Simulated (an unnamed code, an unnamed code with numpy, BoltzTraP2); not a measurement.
## AgCl (Chlorargyrite): Seebeck coefficient, 300 K against p-type doping, fitted and tested on a withheld row

The database entry behind the starting cell differs from later determinations by our own check (an axis about 1.4 % short against later determinations), so it need not match the best structure at ambient conditions.

System: AgCl (Chlorargyrite), 1 Ag and 1 Cl in the cell, space group Fm-3m. Cell as run: a = 3.868, b = 3.868, c = 3.868 Å, angles 60.0, 60.0, 60.0°, 2 atoms. From the study “AgCl (Chlorargyrite): band edges, effective masses and transport”.

Method: DFT LDA, scalar-relativistic, plane waves, PAW (unnamed code). Settings shared by all rows: cutoff 420 eV, Gaussian occupations. Semilocal functionals usually give gaps that are too small, and light masses that are too light along with them. Spin–orbit coupling is left out, which can shift and split bands of the heavier elements. The cell is held at the given size, where this functional leaves a pressure of -3.8 GPa; gaps, masses and elastic constants belong to that cell.

Boltzmann transport in rigid bands with a constant relaxation time, without phonon drag. Mean of the diagonal.

The table, with one value held back:

```csv
p-type doping (cm⁻³),"Seebeck coefficient, 300 K (μV/K)"
1.000e17,926.8
1.000e18,728.4
3.000e18,633.8
1.000e19,530.2
3.000e19,436.1
1.000e20,?
3.000e20,244.5
1.000e21,154.6
```

Choose a law, fit it, and give the withheld Seebeck coefficient, 300 K (p-type doping = 1.000e20 cm⁻³).

**Law.** For a non-degenerate semiconductor the Seebeck coefficient moves by (k/e) ln 10 = 198 μV/K for each decade of carriers, a straight line in log10 n. Only rows with |S| over 200 μV/K (a picked bound, near the onset of degeneracy) and past any maximum of |S| are used. In symbols, S = c0 + c1 log10 n, with Seebeck coefficient, 300 K in μV/K.

**Fit.** Least squares on 6 rows: the means are 18.7385 for log10 n and 583.3 for the value; the sums about the means are Sxx = 7.27229 and Sxy = -1429.13. So c1 = Sxy/Sxx = -196.518 and c0 = 583.3 − c1 × 18.7385 = 4265.74.

```csv
p-type doping (cm⁻³),log10 n,computed,fit,computed − fit
1.000e17,17,926.8,924.93,1.87
1.000e18,18,728.4,728.42,-0.02
3.000e18,18.477,633.8,634.68,-0.88
1.000e19,19,530.2,531.90,-1.70
3.000e19,19.477,436.1,438.16,-2.06
3.000e20,20.477,244.5,241.64,2.86
```

The slope is -197 μV/K a decade, 99 % of the non-degenerate 198.

**Prediction.** At p-type doping = 1.000e20 cm⁻³, log10 n = 20, so the law predicts 335.38 μV/K. The computed value is 334.2 μV/K, 1.18 below the prediction (0.4 % of it). The row lies between fitted rows, so this is an interpolation. The miss is smaller than the rms residual of the fit, 1.80.

Wall times in the study that this comes from, which may hold more runs than are used here (unnamed code, LDA, AgCl, 2 atoms, cutoff 420 eV), all on 4 threads of Arm Neoverse V1, shared host:

| run | k-mesh | dense mesh | wall time |
| --- | --- | --- | --- |
| SCF | 6×6×6 | – | 0.5 s |
| SCF | 8×8×8 | – | 0.96 s |
| SCF, dense-mesh levels and bands, from a saved state | 8×8×8 | 20×20×20 | 2.7 s |
| SCF and states at listed k-points, from a saved state | 8×8×8 | – | 1.5 s |

[Launcher and loader lines and one remark on files are left out of these logs.]

[Logs are printed without paths, hosts, clocks, repeated set-up lines and the standing remarks that a program may print on its own settings, such as how far it seeks lower states.]

[Hosts, paths, dates, database ids (printed as entryN), source tags and the programs' standing remarks are cut or masked in the printed files.]
